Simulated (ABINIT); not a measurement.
# Optical response of CaSe

Aim: the dielectric function of CaSe, and the optical constants that follow from it. The cell comes from an older database entry, whose edges can differ from later determinations, mostly by under a per cent.

Method: DFT, PBE, plane waves with norm-conserving potentials (PseudoDojo 0.4.1), scalar-relativistic, independent-particle linear optical response without local fields, in ABINIT 10.8.3.

The database entry behind the starting cell differs from later determinations by our own check (0.1 to 0.3 % short, probably kX units), so it need not match the best structure at ambient conditions.

### 1. Set-up

Symmetry: Fm-3m, No. 225, cubic system. The conventional cell has a = 5.912 Å, b = 5.912 Å, c = 5.912 Å, α = 90.00°, β = 90.00°, γ = 90.00°. Nearest to Se lie 6 Ca at 2.96 Å. Nearest to Ca lie 6 Se at 2.96 Å. Farther neighbours and most contacts between anions are not listed.

### 2. Ground state, bands and velocity matrix elements

First the ground state: is it a metal or has it a gap?

This step: DFT, PBE, plane waves with norm-conserving potentials (PseudoDojo 0.4.1), scalar-relativistic, ground state, bands at fixed density and velocity matrix elements (ABINIT 10.8.3).

File run.abi:

```
# ground state, bands on a dense mesh, and the derivatives d/dk of the wave functions
ndtset 3

ngkpt1 7 7 7
shiftk1 0.0 0.0 0.0
tolvrs1 1.0d-12
nband1 17
prtden1 1

iscf2 -2
getden2 1
ngkpt2 10 10 10
shiftk2 0.0 0.0 0.0
kptopt2 1
nband2 33
nbdbuf2 4
tolwfr2 1.0d-14

optdriver3 8
wfk_task3 "wfk_ddk"
prtevk3 1
getwfk3 2
getden3 1
iscf3 -2
ngkpt3 10 10 10
shiftk3 0.0 0.0 0.0
kptopt3 1
nband3 33

nshiftk 1
occopt 3
tsmear 0.001837
ecut 35.0
nstep 80
iomode 3
chksymbreak 0
chkprim 0
chksymtnons 0
acell 3*1.0 Angstrom
rprim
  0.000000000000 2.956000000000 2.956000000000
  2.956000000000 0.000000000000 2.956000000000
  2.956000000000 2.956000000000 0.000000000000
natom 2
ntypat 2
znucl 34 20
typat 1 2
xred
  0.500000000000 0.500000000000 0.500000000000
  0.000000000000 0.000000000000 0.000000000000
pseudos "Se.upf, Ca.upf"
```

Launch:

```
$ mpirun -n 4 abinit run.abi
```

Numbers of over 12 decimals in the logs are rounded to 6 here.

The program printed:

```text
DATASET    1 : space group Fm -3 m (#225); Bravais cF (face-center cubic)
 DATASET    2 : space group Fm -3 m (#225); Bravais cF (face-center cubic)
 DATASET    3 : space group Fm -3 m (#225); Bravais cF (face-center cubic)
            ngfft          45      45      45
                         0.06997    0.06997    0.06997    0.03499    0.01749    0.06997
                         0.06997    0.03499    0.01749    0.03499    0.06997    0.13994
                         0.00600    0.02400    0.02400    0.02400    0.02400    0.02400
                         0.02400    0.02400    0.01200    0.00600    0.02400    0.02400
                         0.02400    0.02400    0.02400    0.01200    0.00600    0.02400
                         0.02400    0.02400    0.01200    0.00600    0.02400    0.01200
                         0.00300    0.02400    0.04800    0.04800    0.02400    0.02400
                         0.04800    0.04800    0.04800    0.02400    0.02400    0.04800
                         0.02400    0.01200    0.02400    0.02400    0.01200
                         0.00600    0.02400    0.02400    0.02400    0.02400    0.02400
                         0.02400    0.02400    0.01200    0.00600    0.02400    0.02400
                         0.02400    0.02400    0.02400    0.01200    0.00600    0.02400
                         0.02400    0.02400    0.01200    0.00600    0.02400    0.01200
                         0.00300    0.02400    0.04800    0.04800    0.02400    0.02400
                         0.04800    0.04800    0.04800    0.02400    0.02400    0.04800
                         0.02400    0.01200    0.02400    0.02400    0.01200
== DATASET  1 ==================================================================
 Real(R)+Recip(G) space primitive vectors, cartesian coordinates (Bohr,Bohr^-1):
 R(1)=  0.0000000  5.5860304  5.5860304  G(1)= -0.0895090  0.0895090  0.0895090
 R(2)=  5.5860304  0.0000000  5.5860304  G(2)=  0.0895090 -0.0895090  0.0895090
 R(3)=  5.5860304  5.5860304  0.0000000  G(3)=  0.0895090  0.0895090 -0.0895090
 Unit cell volume ucvol=  3.4861004E+02 bohr^3
 Angles (23,13,12)=  6.00000000E+01  6.00000000E+01  6.00000000E+01 degrees
 getcut: wavevector=  0.0000  0.0000  0.0000  ngfft=  45  45  45
     iter   Etot(hartree)      deltaE(h)  residm     vres2
 ETOT  1  -159.11614138323    -1.591E+02 2.243E+00 2.852E+01
 ETOT  2  -160.08190692611    -9.658E-01 2.462E-02 1.137E+02
 ETOT  3  -160.09088645032    -8.980E-03 1.520E-02 3.320E+01
 ETOT  4  -160.09459549696    -3.709E-03 7.859E-03 1.207E-01
 ETOT  5  -160.09462666096    -3.116E-05 8.132E-03 8.406E-03
 ETOT  6  -160.09462814339    -1.482E-06 2.024E-03 7.008E-04
 ETOT  7  -160.09462825615    -1.128E-07 1.632E-03 8.296E-06
 ETOT  8  -160.09462825994    -3.789E-09 2.361E-03 7.723E-06
 ETOT  9  -160.09462826109    -1.152E-09 2.286E-03 1.811E-08
 ETOT 10  -160.09462826112    -2.424E-11 2.465E-03 1.495E-09
 ETOT 11  -160.09462826113    -1.282E-11 1.873E-03 1.277E-10
 ETOT 12  -160.09462826112     7.162E-12 1.507E-03 2.169E-11
 ETOT 13  -160.09462826112     1.819E-12 8.872E-04 5.898E-13
 At SCF step   13       vres2   =  5.90E-13 < tolvrs=  1.00E-12 =>converged.
 Cartesian components of stress tensor (hartree/bohr^3)
  sigma(1 1)=  9.61335306E-05  sigma(3 2)=  0.00000000E+00
  sigma(2 2)=  9.61335306E-05  sigma(3 1)=  0.00000000E+00
  sigma(3 3)=  9.61335306E-05  sigma(2 1)=  0.00000000E+00
 Mean square residual over all n,k,spin=   96.091E-07; max=  88.723E-05
 Fermi (or HOMO) energy (hartree) =   0.19020   Average Vxc (hartree)=  -0.35043
 Eigenvalues (hartree) for nkpt=  20  k points:
 kpt#   1, nband= 17, wtk=  0.00292, kpt=  0.0000  0.0000  0.0000 (reduced coord)
  -1.53638   -1.53638   -1.53608   -1.53608   -1.53608   -1.30939   -0.61060   -0.61060
  -0.61060   -0.28143    0.15237    0.15237    0.15237    0.27562    0.28872    0.28872
   2.00000    2.00000    2.00000    2.00000    2.00000    2.00000    2.00000    2.00000
   2.00000    2.00000    2.00000    2.00000    2.00000    0.00000    0.00000    0.00000
kinetic             :  9.16680401125146E+01
hartree             :  4.53702048266086E+01
xc                  : -3.16196107496332E+01
Ewald energy        : -8.86553272043264E+01
psp_core            :  3.12259795389196E+00
local_psp           : -1.30244461554166E+02
non_local_psp       : -4.97360716460073E+01
internal            : -1.60094628261117E+02
'-kT*entropy'       : -1.65384145473146E-12
total_energy        : -1.60094628261119E+02
total_energy_eV     : -4.35639676552006E+03
 Cartesian components of stress tensor (hartree/bohr^3)
  sigma(1 1)=  9.61335306E-05  sigma(3 2)=  0.00000000E+00
  sigma(2 2)=  9.61335306E-05  sigma(3 1)=  0.00000000E+00
  sigma(3 3)=  9.61335306E-05  sigma(2 1)=  0.00000000E+00
-Cartesian components of stress tensor (GPa)         [Pressure= -2.8283E+00 GPa]
== DATASET  2 ==================================================================
 Real(R)+Recip(G) space primitive vectors, cartesian coordinates (Bohr,Bohr^-1):
 R(1)=  0.0000000  5.5860304  5.5860304  G(1)= -0.0895090  0.0895090  0.0895090
 R(2)=  5.5860304  0.0000000  5.5860304  G(2)=  0.0895090 -0.0895090  0.0895090
 R(3)=  5.5860304  5.5860304  0.0000000  G(3)=  0.0895090  0.0895090 -0.0895090
 Unit cell volume ucvol=  3.4861004E+02 bohr^3
 Angles (23,13,12)=  6.00000000E+01  6.00000000E+01  6.00000000E+01 degrees
 getcut: wavevector=  0.0000  0.0000  0.0000  ngfft=  45  45  45
 Mean square residual over all n,k,spin=   53.382E-16; max=  99.760E-16
 Eigenvalues (hartree) for nkpt=  47  k points:
 kpt#   1, nband= 33, wtk=  0.00100, kpt=  0.0000  0.0000  0.0000 (reduced coord)
  -1.53638   -1.53638   -1.53608   -1.53608   -1.53608   -1.30939   -0.61060   -0.61060
  -0.61060   -0.28143    0.15237    0.15237    0.15237    0.27562    0.28872    0.28872
   0.28872    0.30954    0.30954    0.50959    0.60575    0.60575    0.60575    0.68759
   0.68759    0.68759    0.71974    0.71974    0.93476    1.06862    1.06862    1.06862
== DATASET  3 ==================================================================
            ngfft          45      45      45
                         0.06997    0.06997    0.06997    0.03499    0.01749    0.06997
                         0.06997    0.03499    0.01749    0.03499    0.06997    0.13994
[...]
0.00300    0.02400    0.04800    0.04800    0.02400    0.02400
                         0.04800    0.04800    0.04800    0.02400    0.02400    0.04800
                         0.02400    0.01200    0.02400    0.02400    0.01200
                         0.00600    0.02400    0.02400    0.02400    0.02400    0.02400
                         0.02400    0.02400    0.01200    0.00600    0.02400    0.02400
                         0.02400    0.02400    0.02400    0.01200    0.00600    0.02400
                         0.02400    0.02400    0.01200    0.00600    0.02400    0.01200
                         0.00300    0.02400    0.04800    0.04800    0.02400    0.02400
                         0.04800    0.04800    0.04800    0.02400    0.02400    0.04800
                         0.02400    0.01200    0.02400    0.02400    0.01200
[shortened to cell, iterations, levels, energies and stress; the echo of variables, forces, comments, warnings and credits are left out]
```

Run time: 51 s. Hardware: 4 MPI ranks of Arm Neoverse V2, shared host; peak memory 0.12 GiB.

This step gave:

- total energy: -160.1 Ha
- gap on the k-mesh: 2.030 eV
- direct gap on the mesh: 2.965 eV

There is a gap, 2.03 eV on this mesh (points off the mesh can give less), so no carriers' term is needed.

### 3. Optical response

With the density converged, the vertical transitions are summed over the zone.

This step: DFT, PBE, plane waves with norm-conserving potentials (PseudoDojo 0.4.1), scalar-relativistic, independent-particle linear optical response without local fields (ABINIT 10.8.3).

File optic.abi:

```
&FILES
 ddkfile_1 = 'runo_DS3_1_EVK.nc',
 ddkfile_2 = 'runo_DS3_2_EVK.nc',
 ddkfile_3 = 'runo_DS3_3_EVK.nc',
 wfkfile = 'runo_DS2_WFK.nc'
/
&PARAMETERS
 broadening = 0.001470,
 domega = 0.0014700,
 maxomega = 0.58799,
 scissor = 0.0,
 tolerance = 0.002,
 nband_sum = 29
/
&COMPUTATIONS
 num_lin_comp = 1,
 lin_comp = 11,
 num_nonlin_comp = 0,
 num_linel_comp = 0,
 num_nonlin2_comp = 0
/
```

Launch:

```
$ optic optic.abi
```

The program printed:

```text

 OPTIC has originally been developed by
 S. Sharma, J. K. Dewhurst and C. Ambrosch-Draxl, Phys. Rev. B 67, 165332 (2003), and
 S. Sharma and C. Ambrosch-Draxl, Physica Scripta T 109 (2004).

 rprimd(bohr)      =   0.00000   5.58603   5.58603
                       5.58603   0.00000   5.58603
                       5.58603   5.58603   0.00000
 natom             =       2
 nkpt,mband        =      47      33
 ecut              =  35.00000 Ha
 newocc: new Fermi energy is       0.189587 , with nelect=     26.000000, Number of bisection calls: 6
 Fermi level: 5.1589  (eV)

 fermie            =   0.18959 Ha   5.15893 eV
 Scissor shift     =   0.00000 Ha
 Tolerance on closeness to singularities     =   0.00200 Ha
 Smearing factor      =   0.00147 Ha
 Will use the antiresonant approximation (meaning that the antiresonant terms are neglected)
 Will not perform the bands decomposition
 linear coeffs to be calculated :
 11
 non-linear coeffs to be calculated :

 electronic part of electro-optic coeffs to be calculated :

 non-linear coeffs (V2) to be calculated :

 linear optic matrix elements will be printed :0
 optic : Call pmat2cart
 No scissor shift to be applied. Returning to main optic routine.
 optic : Call linopt
  linopt            1           1
 calculated the component:           1           1   of dielectric function
  with broadening:         (0.000000,1.46999999999999995E-003)
 and scissors shift:   0.000000
 energy window:   67.852107      eV   2.493519      Ha
 optic : Call nlinopt
 optic : Call linelop
 optic : Call nonlinopt

================================================================================

 Calculation completed.
-
program: optic
version: 10.8.3
start_datetime:
end_datetime:
overall_cpu_time:           0.1
overall_wall_time:           0.1
mpi_procs: 1
omp_threads: 1
...
```

The job ended after 0.61 s (1 thread; peak memory 0.05 GiB).

This step gave:

* electronic dielectric constant ε∞, mean over x, y and z (by symmetry where fewer were run): 6.081

The Im ε, E ∥ x has structure finer than the step of the table below, so its rows give means over 0.5 eV, whole bins alone (the curve runs from 0.0400 to 15.9 eV). Peaks (eV: height): 3.80: 9.49, 4.56: 10.3, 5.12: 11.1, 5.48: 11.6, 5.72: 9.86, 6.24: 11.4, 6.96: 10.1.

Sum at mesh points, not converged in k; values under the direct gap are tails of Lorentzian lines. The Im ε, E ∥ x by photon energy; means over each step:

```tsv
photon energy (eV)	Im ε, E ∥ x
0.5	0.00797
1.0	0.0174
1.5	0.0307
2.0	0.0544
2.5	0.123
3.0	1.43
3.5	4.77
4.0	7.18
4.5	8.19
5.0	7.76
5.5	8.24
6.0	7.92
6.5	7.82
7.0	6.88
7.5	5.84
8.0	3.39
8.5	3.06
9.0	1.64
9.5	1.50
10.0	1.86
10.5	1.95
11.0	2.10
11.5	2.31
12.0	1.07
12.5	0.834
13.0	0.716
13.5	0.679
14.0	0.716
14.5	0.469
15.0	0.521
15.5	0.528
```

The reflectivity at normal incidence, E ∥ x has structure finer than the step of the table below, so its rows give means over 0.5 eV, whole bins alone (the curve runs from 0.0400 to 15.9 eV). Peaks (eV: height): 6.36: 48.3, 7.52: 53.9, 7.76: 56.0, 8.40: 51.6, 8.64: 54.6, 9.16: 67.4, 11.68: 56.9.

Sum at mesh points, not converged in k. Table of reflectivity at normal incidence, E ∥ x by photon energy; means over each step:

photon energy (eV), reflectivity at normal incidence, E ∥ x (%) and a bar from the least value:
```
      0.5       18.0 ####
      1.0       18.5 #####
      1.5       19.3 #####
      2.0       20.6 ######
      2.5       23.0 ########
      3.0       27.7 ###########
      3.5       30.5 #############
      4.0       31.2 #############
      4.5       33.1 ###############
      5.0       31.8 ##############
      5.5       33.5 ###############
      6.0       34.3 ################
      6.5       39.0 ###################
      7.0       37.7 ##################
      7.5       47.1 ########################
      8.0       43.5 ######################
      8.5       44.7 #######################
      9.0       55.1 ##############################
      9.5       23.1 ########
     10.0       25.0 #########
     10.5       20.8 ######
     11.0       23.2 ########
     11.5       36.2 #################
     12.0       42.1 #####################
     12.5       39.5 ###################
     13.0       28.6 ############
     13.5       27.5 ###########
     14.0       19.1 #####
     14.5       26.2 ##########
     15.0       11.9 
     15.5       14.8 ##
```

The loss function −Im 1/ε at q → 0, E ∥ x has structure finer than the step of the table below, so its rows give means over 0.5 eV, whole bins alone (the curve runs from 0.0400 to 15.9 eV). Peaks (eV: height): 13.04: 1.79, 13.80: 2.42, 14.44: 2.46, 14.64: 2.94, 15.16: 1.84, 15.52: 2.05, 15.76: 2.56.

Sum at mesh points, not converged in k; values under the direct gap are tails of Lorentzian lines. The loss function −Im 1/ε at q → 0, E ∥ x by energy loss; means over each step:

```tsv
energy loss (eV)	loss function −Im 1/ε at q → 0, E ∥ x
0.5	2.1e-4
1.0	4.4e-4
1.5	7.1e-4
2.0	0.00107
2.5	0.00182
3.0	0.0126
3.5	0.0366
4.0	0.0661
4.5	0.0736
5.0	0.0923
5.5	0.101
6.0	0.120
6.5	0.129
7.0	0.145
7.5	0.139
8.0	0.218
8.5	0.228
9.0	0.288
9.5	0.651
10.0	0.524
10.5	0.518
11.0	0.472
11.5	0.333
12.0	0.535
12.5	0.758
13.0	1.21
13.5	1.33
14.0	1.42
14.5	2.06
15.0	1.68
15.5	1.82
```

From ε follow the optical constants at some laser and lamp lines:

```tsv
wavelength (nm)	n	k	R (%)	1/α
1550	2.49	0.003	18.3	46 µm
1064	2.52	0.004	18.7	20 µm
800	2.57	0.006	19.4	10 µm
532	2.76	0.015	21.9	2.8 µm
405	3.09	0.324	26.6	100 nm
308	2.79	1.290	30.4	19 nm
193	1.62	1.850	37.2	8.3 nm
```

Below the direct gap, k and the depth come from the tails of the Lorentzian lines, not from transitions.

Rows near the edge hang on the gap, which this functional as a rule makes too small, and phonon-assisted absorption is left out.

### 4. Outcome

```json
{
  "electronic dielectric constant ε∞, mean over x, y and z (by symmetry where fewer were run) (independent particles)": "6.08"
}
```

In words: At this level (PBE, independent particles) CaSe has ε∞ = 6.08 and n = 2.49 at 1550 nm. On the mesh the gap is 2.03 eV and the least direct gap 2.96 eV, so on this mesh the band edges lie at different points. Excitons and phonon-assisted transitions are missing, and so are local fields; PBE gaps are as a rule too small, which pulls the onset down and ε∞ up. The sum runs over mesh points 0.18 Å⁻¹ apart with no interpolation, so peaks are partly noise of the mesh and static values carry its error.

[Logs are printed without paths, hosts, clocks, repeated set-up lines and the standing remarks that a program may print on its own settings, such as how far it seeks lower states.]

[Hosts, paths, dates, database ids (printed as entryN), source tags and the programs' standing remarks are cut or masked in the printed files.]
